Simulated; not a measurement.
# Cost against accuracy in the optics of CaH2O2 (model structure), part 2 of 2

Settings are changed, step by step, from a base run on CaH2O2 (model structure). The structure is a model built here, which may or may not match a known phase.

DFT, PBE, plane-wave PAW, default files, scalar-relativistic, independent-particle optical response without local fields.

So far. Step 4 (Functional PBEsol): The static polarisability goes from 0.684 to 0.699 Å, the least direct gap goes from 3.72 to 3.77 eV, the onset goes from 3.73 to 3.78 eV and the strongest peak stays at 10.3 eV, at about the same cost. Step 5 (Line width, 0.03 eV): The static polarisability stays at 0.684 Å, the least direct gap stays at 3.72 eV, the onset goes from 3.73 to 3.72 eV and the strongest peak goes from 10.3 to 10.7 eV, at about the same cost.

**6. Another setting tried**

In this try the input is made faulty on purpose, to show what that does.

The input, input.yaml:

```yaml
crystal:
  lattice:
    - [3.6306187688, -0.0066456297, 0.0]
    - [1.8215952507, 3.1405775824, 0.0]
    - [0.0, 0.0, 19.2]
  atoms:
    - { symbol: Ca, position: [0.2963369634, 0.3618172486, 0.5] }
    - { symbol: O, position: [-0.0369769352, 0.0285065926, 0.559017004] }
    - { symbol: O, position: [0.6296476194, 0.6951311472, 0.440982996] }
    - { symbol: H, position: [0.9630198058, 0.0284861354, 0.6093674806] }
    - { symbol: H, position: [0.6296680766, 0.6951344062, 0.3906325194] }
kpoints:
  mp_grid: { grid: [8, 8, 1] }
scf:
  occupations: { method: fixed }
  max_iter: 60
hamiltonian:
  xc: pbe
  pseudopotentials: { kind: paw }
output:
  optics:
    e_range: [0, 20]
    de: 0.05
    sigma: 0.15
    nscf_kmesh: { grid: [1, 1, 1] }
    bands: { spectra_wanted_up_to: 20 }
    kdotp_interpolation: "off"
```

On the command line:

```console
> dft run input.yaml --threads 4 --pin off --max-ram 8192MiB --backend cpu --events-out ev --progress --plain --runs-dir out
```

Numbers of over 12 decimals in the logs are rounded to 6 here.

Log:

```text
Warning: the atoms were moved onto the symmetric positions of the space group found under crystal.symmetry.tolerance 1.0e-5 (fractional; no operation is sought that the atoms, as they stand in a round, miss by more than twice it, and no atom is moved by as much as it), and the run uses the moved positions. Before a round's move an operation carried an atom to 3.51e-5 Å from where it should land, the largest such dist [...]
[...]
Crystal: 5 atoms, lattice volume = 219.155 Å³
Basis set: ecut = 420 eV, 4205 PW (Γ)
Bands: 17, of which v1, the nominal top of the filled ones, is band 12 counted from 1 (11 counted from 0)
Symmetry: 4 space group operations
[...]
k-points: 21 of 64
[...]
SCF iter   1: F=—  HF=-2987.861298 eV  |F-HF|=—  |Δ(HF+E_count)|=         —  Δρ=1.30e-3  dr2=3.74e-3  ethr=1.77e-3  ⟨swp⟩=5.7  Hψ=1828  notcnv=0  defer=53
[...]
SCF iter   9: F=-2987.861481 eV  HF=-2987.861481 eV  |F-HF|=6.37e-12  |Δ(HF+E_count)|=  5.91e-12  Δρ=5.33e-8  dr2=2.63e-12  ethr=1.00e-12  ⟨swp⟩=10.0  Hψ=2181  notcnv=0
SCF 1 converged in 9 iterations: F = -2987.861481 eV  dr2 = 2.63e-12
[...]
NSCF: frozen V_eff on 1 k-points
SCF converged after 9 iterations
Free energy (F): -2987.861481 eV
[...]
Internal energy: -2987.861481 eV  (E = F + TS)
E sigma→0 (E₀):  -2987.861481 eV
Fermi energy:    -3.022806 eV
[...]
--- Band table (eV; the first three rows and the last of 21) ---
  k-point 0: bands = [... 8 lower, -3.9622, -3.9617, -3.0232, -3.0228, 0.6926, 1.0722, 2.0180, 2.9095, ... 1 higher]
  k-point 1: bands = [... 8 lower, -3.9226, -3.9119, -3.2882, -3.0844, 0.9910, 1.2703, 2.2669, 3.1264, ... 1 higher]
  k-point 2: bands = [... 8 lower, -3.8782, -3.8271, -3.7948, -3.2274, 1.7500, 1.8831, 2.9909, 3.7875, ... 1 higher]
  k-point 20: bands = [... 8 lower, -4.5014, -3.8146, -3.6832, -3.4280, 3.5702, 3.9993, 4.0235, 4.4291, ... 1 higher]
```

Run time: 1.7 s. Hardware: 4 threads of Intel Xeon 6975P-C (Granite Rapids), shared host; peak memory 0.52 GiB.

The run finished. A setting was moved off its sound value on purpose, so it serves as a test and not as the result.

The fault put into the input: one k-point with the interpolation off (output.optics.kdotp_interpolation = "off" and output.optics.nscf_kmesh.grid = [1, 1, 1]).

The cure is to go back to the base run's input.

The static polarisability goes from 0.684 to 1.51 Å and the least direct gap stays at 3.72 eV, in 12 % of the base run's time.

The absorbance of the free sheet has structure finer than the step of the table below, so its rows give means over 1 eV, whole bins alone (the curve runs from 0 to 20 eV). Peaks (eV: height): sound run 8.0: 5.23, 10.3: 9.71, 11.8: 4.82, 14.3: 5.12; this run 3.7: 23.3, 6.5: 18.0, 8.0: 23.3, 9.8: 20.5, 10.8: 19.3, 17.6: 35.3, 18.5: 18.0.

The runs together. Table of absorbance of the free sheet by photon energy; means over each step:

```
photon energy (eV)  sound run (%)  this run (%)
                 2              0             0
                 3         8.3e-4         0.175
                 4          0.602          6.64
                 5          0.769          2.35
                 6          0.904          2.46
                 7           3.17          3.59
                 8           4.66          7.18
                 9           3.83          7.87
                10           7.21          5.92
                11           5.91          7.47
                12           3.76         0.737
                13           3.31         0.446
                14           4.18          4.12
                15           3.20         0.571
                16           2.89         0.101
                17           2.74          2.72
                18           3.11          11.4
                19           3.53          2.34
```

**7. Sum at the mesh points, 12×12×1**

Without k·p interpolation the sum runs over the mesh points alone, as most programs do it; it is cheaper and noisier.

input.yaml: that of step 6 with these lines changed.

```diff
@@ -15,3 +15,2 @@
   occupations: { method: fixed }
-  max_iter: 60
 hamiltonian:
@@ -24,4 +23,4 @@
     sigma: 0.15
-    nscf_kmesh: { grid: [1, 1, 1] }
+    nscf_kmesh: { grid: [12, 12, 1] }
+    kdotp_interpolation: "off"
     bands: { spectra_wanted_up_to: 20 }
-    kdotp_interpolation: "off"
```

Log:

```text
[...]
Crystal: 5 atoms, lattice volume = 219.155 Å³
Basis set: ecut = 420 eV, 4205 PW (Γ)
Bands: 17, of which v1, the nominal top of the filled ones, is band 12 counted from 1 (11 counted from 0)
[...]
k-points: 21 of 64
[...]
SCF 1 converged in 9 iterations: F = -2987.861481 eV  dr2 = 2.63e-12
[...]
SCF converged after 9 iterations
Free energy (F): -2987.861481 eV
[...]
Fermi energy:    -3.022806 eV
[...]
(head of the table of spectra)
# eps_inf(xx yy zz) = 1.447765 1.447749 1.430249
# eps_inf_bands = all
# eps_inf_summed_bands(xx yy zz) = 1.430276 1.430261 1.416117
# eps_inf_completed(xx yy zz) = 1.447765 1.447749 1.430249
# k_sum = mesh_points (output.optics.kdotp_interpolation: off)
# eps_inf_relative_error = 0.0020
# f_sum_n_eff(xx yy zz) = 14.102263 14.102214 15.466807 of n_electrons = 24.000000
# f_sum_n_eff_momentum_only(xx yy zz) = 13.431032 13.431003 14.808479
# n_bands = 79
# n_bands_set_by = photon_energy
# valid_up_to_ev = 24.875659
# evaluated_top_ev = 68.050000
# all_electron_strengths = true
# band_completion = completed
# lanczos_steps = 6
# wanted_up_to_ev = 20.000000
```

Run time: 7.7 s. Hardware: 4 threads; peak memory 0.85 GiB; 28 s of CPU time.

This step gave:

* bands summed: 79
* spectra valid up to: 24.88 eV
* electrons in the f-sum: 14.10

The sum runs over mesh points 0.17 Å⁻¹ apart with no interpolation, so peaks are partly noise of the mesh and static values carry its error.

The absorbance of the free sheet has structure finer than the step of the table below, so its rows give means over 0.5 eV, whole bins alone (the curve runs from 0 to 20 eV). Peaks (eV: height): base run 7.95: 5.23, 10.30: 9.71, 11.85: 4.82, 14.30: 5.12; sum at the mesh points, 12×12×1 7.40: 5.11, 10.30: 10.2, 13.20: 4.24, 14.25: 5.47, 17.75: 3.66, 18.95: 4.09.

The runs together. The absorbance of the free sheet by photon energy; means over each step:

```
photon energy (eV)  base run (%)  sum at the mesh points, 12×12×1 (%)
               3.0             0                                    0
               3.5         0.115                                0.108
               4.0         0.766                                0.769
               4.5         0.612                                0.605
               5.0         0.748                                0.700
               5.5         0.973                                 1.07
               6.0         0.862                                0.851
               6.5          1.22                                 1.19
               7.0          3.18                                 3.15
               7.5          4.71                                 4.77
               8.0          4.94                                 4.85
               8.5          3.78                                 3.92
               9.0          3.49                                 3.37
               9.5          4.98                                 5.15
              10.0          7.16                                 6.97
              10.5          9.15                                 9.24
              11.0          5.56                                 5.43
              11.5          3.91                                 4.03
              12.0          3.95                                 3.91
              12.5          2.93                                 2.87
              13.0          3.25                                 3.37
              13.5          3.60                                 3.56
              14.0          4.33                                 4.32
              14.5          4.13                                 4.04
              15.0          3.18                                 3.32
              15.5          2.98                                 2.99
              16.0          2.96                                 2.79
              16.5          2.63                                 2.82
              17.0          2.69                                 2.54
              17.5          3.14                                 3.11
              18.0          2.88                                 2.99
              18.5          3.49                                 3.26
              19.0          3.61                                 3.80
              19.5          3.20                                 3.19
```

The static polarisability stays at 0.684 Å and the least direct gap stays at 3.72 eV, in 53 % of the base run's time.

**8. Open boundary along the normal**

Images of the sheet along the normal can still act on each other, so their distance or their coupling is changed.

input.yaml: that of step 7 with these lines changed.

```diff
@@ -11,2 +11,3 @@
     - { symbol: H, position: [0.6296680766, 0.6951344062, 0.3906325194] }
+  periodic: [true, true, false]
 kpoints:
@@ -24,3 +25,2 @@
     nscf_kmesh: { grid: [12, 12, 1] }
-    kdotp_interpolation: "off"
     bands: { spectra_wanted_up_to: 20 }
```

Log:

```text
[...]
Crystal: 5 atoms, lattice volume = 367.535 Å³
Basis set: ecut = 420 eV, 7091 PW (Γ)
Bands: 17, of which v1, the nominal top of the filled ones, is band 12 counted from 1 (11 counted from 0)
[...]
k-points: 21 of 64
[...]
SCF 1 converged in 9 iterations: F = -2987.861360 eV  dr2 = 6.59e-12
[...]
SCF converged after 9 iterations
Free energy (F): -2987.861360 eV
[...]
Fermi energy:    -4.922873 eV
[...]
(head of the table of spectra)
# eps_inf(xx yy zz) = 1.267025 1.267016 1.256517
# eps_inf_bands = all
# eps_inf_summed_bands(xx yy zz) = 1.256597 1.256586 1.248140
# eps_inf_completed(xx yy zz) = 1.267025 1.267016 1.256517
# k_sum = mesh_cells
# eps2_relative_error = 0.0008
# eps_inf_relative_error = 0.0066
# f_sum_n_eff(xx yy zz) = 14.109953 14.109933 15.467316 of n_electrons = 24.000000
# f_sum_n_eff_momentum_only(xx yy zz) = 13.436842 13.436549 14.817823
# n_bands = 113
# n_bands_set_by = photon_energy
# valid_up_to_ev = 25.192848
# evaluated_top_ev = 68.650000
# all_electron_strengths = true
# band_completion = completed
# lanczos_steps = 5
# wanted_up_to_ev = 20.000000
# change_inside_cells = 0.0002 (estimated)
```

Elapsed: 30 s, on 4 threads; peak memory 2 GiB.

Read-outs, printed or worked out from the files:

```
static polarisability along x                         : 0.6842 Å
onset (0.5 % absorbance, or the direct gap if higher) : 3.730 eV
strongest absorbance peak                             : 10.37 eV
peak absorbance                                       : 9.737 %
least direct gap on the mesh                          : 3.719 eV
bands summed                                          : 113
spectra valid up to                                   : 25.19 eV
electrons in the f-sum                                : 14.11
```

The absorbance of the free sheet has structure finer than the step of the table below, so its rows give means over 1 eV, whole bins alone (the curve runs from 0 to 20 eV). Peaks (eV: height): base run 8.0: 5.23, 10.3: 9.71, 11.8: 4.82, 14.3: 5.12; open boundary along the normal 8.0: 5.50, 10.3: 9.72, 14.2: 5.05, 19.1: 3.78.

The runs together. Absorbance of the free sheet against photon energy; means over each step:

```
photon energy (eV)  base run (%)  open boundary along the normal (%)
                 3        8.3e-4                              7.6e-4
                 4         0.602                               0.607
                 5         0.769                               0.738
                 6         0.904                                1.04
                 7          3.17                                3.02
                 8          4.66                                4.86
                 9          3.83                                3.48
                10          7.21                                7.35
                11          5.91                                5.98
                12          3.76                                3.71
                13          3.31                                3.11
                14          4.18                                4.41
                15          3.20                                3.18
                16          2.89                                2.91
                17          2.74                                2.77
                18          3.11                                3.02
                19          3.53                                3.61
```

The static polarisability stays at 0.684 Å, the least direct gap stays at 3.72 eV, the onset stays at 3.73 eV and the strongest peak goes from 10.3 to 10.4 eV, at 2.0 times the base run's time.

**9. Runs side by side**

Missteps, static runs and runs along another axis are left out of this table.

Times are for 4 threads of Intel Xeon 6975P-C (Granite Rapids), shared host. Results by setting:

```
no.                                                run  static polarisability along x (Å)  least direct gap on the mesh (eV)   time  memory (GiB)
  1                                           spectrum                             0.6842                              3.715   15 s           1.3
  2                                  functional PBEsol                             0.6988                              3.770   13 s           1.2
  3                                line width, 0.03 eV                             0.6841                              3.715   14 s           1.2
  4  sum at the mesh points, 12×12×1 (k not converged)                             0.6841                              3.715  7.7 s          0.85
  5                     open boundary along the normal                             0.6842                              3.719   30 s           2.0
```

**10. Results**

| Quantity | Value |
| --- | --- |
| static polarisability along x | 0.684 Å |
| onset (0.5 % absorbance, or the direct gap if higher) | 3.73 eV |
| strongest absorbance peak | 10.3 eV |
| peak absorbance | 9.71 % |

In words: The static polarisability, missteps apart, moves most in “functional PBEsol” (+2 %). It changes by under 1 % in “line width, 0.03 eV”, “sum at the mesh points, 12×12×1” and “open boundary along the normal”. In the base run the highest peak of the absorbance is 9.7 % of normally incident light, at 10.30 eV (E ∥ x, up to 20 eV). Across the runs of step 9 the static polarisability along x runs from 0.684 Å (line width, 0.03 eV) to 0.699 Å (functional PBEsol), while the wall time spans a factor of 3.9. Excitons and phonon-assisted transitions are missing, and so are local fields; PBE gaps are as a rule too small, which pulls the onset down and the polarisability up. In the base run ε includes the program's bounded estimate of what the bands above those summed add. In the base run the cell is 19.2 Å high, and the in-plane polarisability is (ε − 1) times that height over 4π; a run in another cell uses its own height.

[Logs are printed without paths, hosts, clocks, repeated set-up lines and the standing remarks that a program may print on its own settings, such as how far it seeks lower states.]

[Hosts, paths, dates, database ids (printed as entryN), source tags and the programs' standing remarks are cut or masked in the printed files.]
